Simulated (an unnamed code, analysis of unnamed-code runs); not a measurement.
# A hop of O in RbIO3 (R3m), charge 0

Aim: the barrier of one jump in RbIO3 (R3m) at charge 0: V_O hop (2.8 Å). The model is a cell of 60 host atoms with 1 O taken out; O is the atom that moves.

Program: the unnamed code. Level of theory: plane-wave PAW DFT, PBEsol; nudged elastic band between two relaxed defect structures. Results are calculated unless marked as measured.

**1. Set-up**

The cell holds 59 atoms: 12 Rb, 12 I and 35 O. Its edges and angles: a = 10.058 Å, b = 10.058 Å, c = 12.619 Å, α = 71.7°, β = 71.7°, γ = 65.8°. It derives from RbIO3 (space group R3m). Nearest the centre at fractional (0.408, 0.483, 0.331): I11 at 1.18 Å, O14 at 1.38 Å, O28 at 2.41 Å, Rb31 at 2.86 Å, O29 at 2.89 Å, Rb1 at 3.06 Å, O23 at 3.63 Å, O20 at 3.63 Å.

The cell's shortest repeat is 10.1 Å.

**2. Relaxation of the start point, charge 0**

The ends come first: from an unrelaxed start the top is counted from too high an energy, and the barrier comes out too low. Small random displacements break the symmetry of the ideal sites, so that the defect can distort if it gains by it.

Input file q0.start/input.yaml:

```yaml
crystal:
  lattice:
    - [-3.15487098, 5.46439688, 7.83266062]
    - [6.30974197, 5.0e-08, 7.83266065]
    - [6.30974197, 10.92879367, -7.0e-08]
  atoms:
    - { symbol: Rb, position: [0.25717689, 0.25717689, 0.37141155] }
    - { symbol: Rb, position: [0.25717689, 0.59051023, 0.03807822] }
    - { symbol: Rb, position: [0.25717689, 0.92384356, 0.20474489] }
    - { symbol: Rb, position: [0.75717689, 0.09051023, 0.28807822] }
    - { symbol: Rb, position: [0.75717689, 0.42384356, 0.45474489] }
    - { symbol: Rb, position: [0.75717689, 0.75717689, 0.12141155] }
    - { symbol: I, position: [0.00137514, 0.00137514, 0.49931243] }
    - { symbol: I, position: [0.00137514, 0.33470847, 0.1659791] }
    - { symbol: I, position: [0.00137514, 0.6680418, 0.33264576] }
    - { symbol: I, position: [0.50137514, 0.1680418, 0.08264576] }
    - { symbol: I, position: [0.50137514, 0.50137514, 0.24931243] }
    - { symbol: I, position: [0.50137514, 0.83470847, 0.4159791] }
    - { symbol: O, position: [0.29807867, 0.26011997, 0.11045034] }
    - { symbol: O, position: [0.29807867, 0.59345331, 0.27711701] }
    - { symbol: O, position: [0.29807867, 0.92678664, 0.44378367] }
    - { symbol: O, position: [0.79807867, 0.09345331, 0.02711701] }
    - { symbol: O, position: [0.79807867, 0.42678664, 0.19378367] }
    - { symbol: O, position: [0.79807867, 0.76011997, 0.36045034] }
    - { symbol: O, position: [0.01960965, 0.20525566, 0.30454916] }
    - { symbol: O, position: [0.01960965, 0.538589, 0.47121583] }
    - { symbol: O, position: [0.01960965, 0.87192233, 0.13788249] }
    - { symbol: O, position: [0.51960965, 0.038589, 0.22121583] }
    - { symbol: O, position: [0.51960965, 0.70525566, 0.05454916] }
    - { symbol: O, position: [0.01960965, 0.20525566, 0.08301818] }
    - { symbol: O, position: [0.01960965, 0.538589, 0.24968485] }
    - { symbol: O, position: [0.01960965, 0.87192233, 0.41635152] }
    - { symbol: O, position: [0.51960965, 0.038589, -0.00031515] }
    - { symbol: O, position: [0.51960965, 0.37192233, 0.16635152] }
    - { symbol: O, position: [0.51960965, 0.70525566, 0.33301818] }
    - { symbol: Rb, position: [0.25717689, 0.25717689, 0.87141155] }
    - { symbol: Rb, position: [0.25717689, 0.59051023, 0.53807822] }
    - { symbol: Rb, position: [0.25717689, 0.92384356, 0.70474489] }
    - { symbol: Rb, position: [0.75717689, 0.09051023, 0.78807822] }
    - { symbol: Rb, position: [0.75717689, 0.42384356, 0.95474489] }
    - { symbol: Rb, position: [0.75717689, 0.75717689, 0.62141155] }
    - { symbol: I, position: [0.00137514, 0.00137514, 0.99931243] }
    - { symbol: I, position: [0.00137514, 0.33470847, 0.6659791] }
    - { symbol: I, position: [0.00137514, 0.6680418, 0.83264576] }
    - { symbol: I, position: [0.50137514, 0.1680418, 0.58264576] }
    - { symbol: I, position: [0.50137514, 0.50137514, 0.74931243] }
    - { symbol: I, position: [0.50137514, 0.83470847, 0.9159791] }
    - { symbol: O, position: [0.29807867, 0.26011997, 0.61045034] }
    - { symbol: O, position: [0.29807867, 0.59345331, 0.77711701] }
    - { symbol: O, position: [0.29807867, 0.92678664, 0.94378367] }
    - { symbol: O, position: [0.79807867, 0.09345331, 0.52711701] }
    - { symbol: O, position: [0.79807867, 0.42678664, 0.69378367] }
    - { symbol: O, position: [0.79807867, 0.76011997, 0.86045034] }
    - { symbol: O, position: [0.01960965, 0.20525566, 0.80454916] }
    - { symbol: O, position: [0.01960965, 0.538589, 0.97121583] }
    - { symbol: O, position: [0.01960965, 0.87192233, 0.63788249] }
    - { symbol: O, position: [0.51960965, 0.038589, 0.72121583] }
    - { symbol: O, position: [0.51960965, 0.37192233, 0.88788249] }
    - { symbol: O, position: [0.51960965, 0.70525566, 0.55454916] }
    - { symbol: O, position: [0.01960965, 0.20525566, 0.58301818] }
    - { symbol: O, position: [0.01960965, 0.538589, 0.74968485] }
    - { symbol: O, position: [0.01960965, 0.87192233, 0.91635152] }
    - { symbol: O, position: [0.51960965, 0.038589, 0.49968485] }
    - { symbol: O, position: [0.51960965, 0.37192233, 0.66635152] }
    - { symbol: O, position: [0.51960965, 0.70525566, 0.83301818] }
basis:
  ecutwfc: 420
  xc_grid: 2
hamiltonian:
  xc: pbesol
kpoints:
  mp_grid: { grid: [1, 1, 1], shift: [0.25, 0.25, 0.25] }
scf:
  occupations: { method: fixed }
  max_iter: 120
output:
  forces: true
relax:
  f_tol: 0.02
  max_steps: 70
  random_displacement: { amplitude: 0.03, seed: 8966 }
```

On the command line:

```bash
$ dft run input.yaml --threads 32 --pin off --max-ram 84787MiB --backend cuda --events-out ev --progress --plain --runs-dir out --max-vram 78GiB
```

Numbers of over 12 decimals in the logs are rounded to 6 here.

The log of the run:

```text
[...]
Engine: dft, aarch64-unknown-linux-gnu
[...]
Pseudopotential: Rb, paw, valence charge 9, recommended cutoff 420 eV (normal), Rb.paw
Pseudopotential: I, paw, valence charge 17, recommended cutoff 420 eV (normal), I.paw
Pseudopotential: O, paw, valence charge 6, recommended cutoff 420 eV (normal), O.paw
Functional definition: PBEsol
[...]
Crystal: 59 atoms, lattice volume = 1080.247 Å³
Basis set: ecut = 420 eV, 21113 PW (Γ), exchange–correlation on 144×144×180 points (8 copies of the dense FFT grid, shifted against one another)
Bands: 320, of which v1, the nominal top of the filled ones, is band 261 counted from 1 (260 counted from 0)
[...]
k-points: 1
[...]
SCF iter   1: F=—  HF=-147389.315713 eV  |F-HF|=—  |Δ(HF+E_count)|=         —  Δρ=1.30e-2  dr2=1.61e0  ethr=1.77e-3  ⟨swp⟩=5.0  Hψ=1211  notcnv=0  defer=55
[...]
SCF iter   2: F=—  HF=-147388.921993 eV  |F-HF|=—  |Δ(HF+E_count)|=   3.94e-1  Δρ=3.57e-3  dr2=1.03e-1  ethr=3.09e-4  ⟨swp⟩=3.0  Hψ=529  notcnv=0  defer=57
[...]
SCF 1 converged in 8 iterations: F = -147388.901361 eV  dr2 = 2.19e-6
[...]
relax step   1: F+E_penalty+E_count = -147388.90136107 eV  Δ(F+E_penalty+E_count) = +0.000e0 eV  max|allowed force component| = 1.934e0 eV/Å  Δτ_max = 0.0000 Å  (8 SCF iters, dr2 threshold 1.00e-5 eV, [...]
[...]
SCF iter   2: F=—  HF=-147389.459762 eV  |F-HF|=—  |Δ(HF+E_count)|=   1.23e-1  Δρ=4.53e-3  dr2=1.42e-1  ethr=1.15e-4  ⟨swp⟩=3.0  Hψ=475  notcnv=0  defer=57
[...]
SCF iter   7: F=-147389.424714 eV  HF=-147389.424763 eV  |F-HF|=4.88e-5  |Δ(HF+E_count)|=   6.27e-5  Δρ=8.20e-5  dr2=7.34e-5  ethr=1.92e-8  ⟨swp⟩=3.0  Hψ=1174  notcnv=0
[...]
SCF 5 converged in 11 iterations: F = -147389.597942 eV  dr2 = 1.06e-8
[...]
SCF 8 converged in 7 iterations: F = -147389.613282 eV  dr2 = 8.82e-8
[...]
SCF converged after 7 iterations
[...]
```

Wall time 4.3 s (1 × NVIDIA GB200 with 32 threads of Arm Neoverse V2, shared host); peak memory 1.4 GiB.

Relaxation path:

| step | energy less that of the first step (eV) | largest force component (eV/Å) |
| --- | --- | --- |
| 1 | 0.0000 | 1.9341 |
| 2 | -0.5234 | 0.4425 |
| 3 | -0.6677 | 0.2343 |
| 4 | -0.6939 | 0.0681 |
| 5 | -0.6966 | 0.1719 |
| 6 | -0.7106 | 0.0379 |
| 7 | -0.7114 | 0.0293 |
| 8 | -0.7119 | 0.0117 |

The atoms that moved most (Å, from the sites as typed, ahead of the random displacement):

| atom | dx | dy | dz | length |
| --- | --- | --- | --- | --- |
| O57 | 0.006 | -0.154 | 0.185 | 0.241 |
| I11 | -0.010 | 0.155 | -0.159 | 0.222 |
| O42 | -0.001 | -0.133 | 0.166 | 0.212 |
| O28 | -0.055 | 0.103 | -0.163 | 0.201 |
| O14 | 0.056 | 0.108 | -0.139 | 0.185 |
| O29 | -0.011 | 0.146 | -0.091 | 0.172 |
| Rb5 | 0.011 | 0.086 | 0.141 | 0.166 |
| Rb4 | -0.157 | -0.044 | -0.011 | 0.163 |

Neighbours of O14 at the end:

| atom | distance (Å) |
| --- | --- |
| I11 | 1.896 |
| I9 | 2.561 |
| O28 | 2.907 |
| Rb3 | 3.041 |
| O20 | 3.104 |
| Rb31 | 3.107 |
| O25 | 3.134 |
| Rb2 | 3.227 |
| O29 | 3.258 |
| Rb1 | 3.270 |

Numbers from this step:

- free energy: -147389.6133 eV
- r.m.s. move of the farther half of the atoms: 0.06449 Å
- largest move from the ideal geometry of this structure, a common shift of the far atoms taken out: 0.2416 Å

The relaxation gained 0.712 eV and ended with a largest force component of 0.012 eV/Å.

**3. Relaxation of the end point, charge 0**

The end point is relaxed in the same cell and settings, so that the two energies compare. Atoms more than 3.2 Å from the middle of the hop start where the first relaxation left them, the nearer ones on or close to their ideal places, with small random displacements.

Input file q0.end/input.yaml:

```yaml
crystal:
  lattice:
    - [-3.15487098, 5.46439688, 7.83266062]
    - [6.30974197, 5.0e-08, 7.83266065]
    - [6.30974197, 10.92879367, -7.0e-08]
  atoms:
    - { symbol: Rb, position: [0.25717689, 0.25717689, 0.37141155] }
    - { symbol: Rb, position: [0.26250095, 0.58590807, 0.04338202] }
[... 6 atom lines left out ...]
    - { symbol: I, position: [0.00516855, 0.66251729, 0.33435661] }
[... 1 atom line left out ...]
    - { symbol: I, position: [0.50137514, 0.50137514, 0.24931243] }
[... 2 atom lines left out ...]
    - { symbol: O, position: [0.518266, 0.373403, 0.38573] }
[... 2 atom lines left out ...]
    - { symbol: O, position: [0.7990832, 0.41391268, 0.20560802] }
[... 2 atom lines left out ...]
    - { symbol: O, position: [0.01336779, 0.54023704, 0.47711014] }
[... 2 atom lines left out ...]
    - { symbol: O, position: [0.51036662, 0.71178026, 0.04708261] }
[... 4 atom lines left out ...]
    - { symbol: O, position: [0.51960965, 0.37192233, 0.16635152] }
    - { symbol: O, position: [0.51960965, 0.70525566, 0.33301818] }
[... 1 atom line left out ...]
    - { symbol: Rb, position: [0.25717689, 0.59051023, 0.53807822] }
[... 7 atom lines left out ...]
    - { symbol: I, position: [0.50527836, 0.17835096, 0.57413737] }
[... 2 atom lines left out ...]
    - { symbol: O, position: [0.30289117, 0.27515153, 0.59718039] }
[... 16 atom lines left out ...]
    - { symbol: O, position: [0.5177646, 0.71229758, 0.8248335] }
basis:
  ecutwfc: 420
  xc_grid: 2
hamiltonian:
  xc: pbesol
kpoints:
  mp_grid: { grid: [1, 1, 1], shift: [0.25, 0.25, 0.25] }
scf:
  occupations: { method: fixed }
  max_iter: 120
output:
  forces: true
relax:
  f_tol: 0.02
  max_steps: 70
  random_displacement: { amplitude: 0.01, seed: 8966 }
```

The log of the run:

```text
[...]
Crystal: 59 atoms, lattice volume = 1080.247 Å³
Basis set: ecut = 420 eV, 21113 PW (Γ), exchange–correlation on 144×144×180 points (8 copies of the dense FFT grid, shifted against one another)
Bands: 320, of which v1, the nominal top of the filled ones, is band 261 counted from 1 (260 counted from 0)
[...]
k-points: 1
[...]
SCF iter   1: F=—  HF=-147389.459325 eV  |F-HF|=—  |Δ(HF+E_count)|=         —  Δρ=1.30e-2  dr2=1.56e0  ethr=1.77e-3  ⟨swp⟩=5.0  Hψ=1211  notcnv=0  defer=55
[...]
SCF iter   2: F=—  HF=-147389.080116 eV  |F-HF|=—  |Δ(HF+E_count)|=   3.79e-1  Δρ=3.50e-3  dr2=8.92e-2  ethr=2.99e-4  ⟨swp⟩=3.0  Hψ=530  notcnv=0  defer=57
[...]
SCF 1 converged in 8 iterations: F = -147389.065352 eV  dr2 = 1.85e-6
[...]
relax step   1: F+E_penalty+E_count = -147389.06535204 eV  Δ(F+E_penalty+E_count) = +0.000e0 eV  max|allowed force component| = 1.535e0 eV/Å  Δτ_max = 0.0000 Å  (8 SCF iters, dr2 threshold 1.00e-5 eV, [...]
[...]
SCF 9 converged in 7 iterations: F = -147389.713583 eV  dr2 = 6.60e-8
[...]
SCF converged after 7 iterations
[...]
```

It took 4.2 s on 1 × NVIDIA GB200 with 32 threads; peak memory 1.4 GiB.

The steps of the relaxation:

| step | energy less that of the first step (eV) | largest force component (eV/Å) |
| --- | --- | --- |
| 1 | 0.0000 | 1.5350 |
| 2 | -0.4686 | 0.6517 |
| 3 | -0.5919 | 0.3429 |
| 4 | -0.6320 | 0.1452 |
| 5 | -0.6431 | 0.0740 |
| 6 | -0.6463 | 0.0527 |
| 7 | -0.6471 | 0.0255 |
| 8 | -0.6480 | 0.0270 |
| 9 | -0.6482 | 0.0128 |

The atoms that moved most (Å, from the sites as typed, ahead of the random displacement):

| atom | dx | dy | dz | length |
| --- | --- | --- | --- | --- |
| O42 | 0.002 | 0.197 | -0.249 | 0.318 |
| Rb5 | -0.033 | -0.209 | -0.191 | 0.285 |
| Rb3 | 0.152 | -0.087 | 0.194 | 0.261 |
| O57 | -0.008 | 0.136 | -0.200 | 0.242 |
| Rb4 | 0.225 | -0.011 | 0.064 | 0.234 |
| O20 | -0.135 | 0.016 | 0.169 | 0.217 |
| O14 | 0.141 | 0.023 | -0.149 | 0.207 |
| I11 | 0.121 | -0.076 | -0.128 | 0.192 |

Neighbours of O14 at the end:

| atom | distance (Å) |
| --- | --- |
| I11 | 1.904 |
| I39 | 2.582 |
| O28 | 2.908 |
| Rb5 | 3.049 |
| Rb31 | 3.067 |
| O42 | 3.134 |
| O57 | 3.174 |
| Rb1 | 3.224 |
| Rb4 | 3.240 |
| O29 | 3.248 |

Read from the output:

| Property | Result |
| --- | --- |
| free energy | -147389.7136 eV |
| r.m.s. move of the farther half of the atoms | 0.06293 Å |
| largest move from the ideal geometry of this structure, a common shift of the far atoms taken out | 0.2194 Å |

The relaxation gained 0.648 eV and ended with a largest force component of 0.013 eV/Å. The end lies 0.100 eV below the start.

(Part 1 of 2 ends here.)

[Logs are printed without paths, hosts, clocks, repeated set-up lines and the standing remarks that a program may print on its own settings, such as how far it seeks lower states.]

[Hosts, paths, dates, database ids (printed as entryN), source tags and the programs' standing remarks are cut or masked in the printed files.]
